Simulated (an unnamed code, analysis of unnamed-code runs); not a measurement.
Records of electronic-structure calculations.

**K2PdCl4 (P4/mmm), nudged elastic band: K_i by the interstitialcy path (q = +1)**

The cell holds 43 atoms: 13 K, 6 Pd and 24 Cl. Its edges and angles: a = 9.890 Å, b = 9.890 Å, c = 12.264 Å, α = 90.0°, β = 90.0°, γ = 90.0°. It derives from K2PdCl4 (space group P4/mmm). Nearest the centre at fractional (0.375, 0.875, 0.167): K43 at 1.70 Å, Cl28 at 2.79 Å, Cl14 at 2.79 Å, Cl23 at 2.98 Å, Cl9 at 2.98 Å, K3 at 3.53 Å, K4 at 3.92 Å, Cl21 at 4.38 Å. The cell carries charge +1.

* method: plane-wave PAW DFT, PBEsol; relaxation of all atoms of a defect supercell at fixed charge in a uniform background (and 3 further levels or steps)
* program: the unnamed code and analysis of the unnamed code runs 0.2.0
* settings of one run: cutoff 420 eV, 1×1×1 k-mesh, hop length ideal 3.49681 Å
* cost: 7 runs, 24 min in all on 4 threads of Intel Xeon Platinum 8259CL at 2.50GHz (Skylake/Cascade Lake), shared host (the runs of this entry)
* notes: The cell carries charge +1 in a uniform background. One k-point samples the zone, so gaps and level spacings can miss the band edges. In at least one step between neighbouring images a covalent bond changes partner or an atom goes far. The images sample such a step coarsely, so the top may lie higher. What this leaves open: spin–orbit coupling, which can matter with heavy atoms, is left out.
* barrier forward: 1.57 eV (in doubt, see below)
* barrier backward: 0.04 eV
* end less start: 1.53 eV
* hop length: 3.49 Å
* band iterations, as the log counts them: 19
* barrier from single points, PBEsol, denser k-mesh: 1.61 eV (in doubt, see below)

The top of the band lies 1.57 eV above the start and 0.04 eV above the end. The path has 2 maxima, and only the highest was climbed; it lies 1.42 eV above the dip at image 3.

[Hosts, paths, dates, database ids (printed as entryN), source tags and the programs' standing remarks are cut or masked in the printed files.]
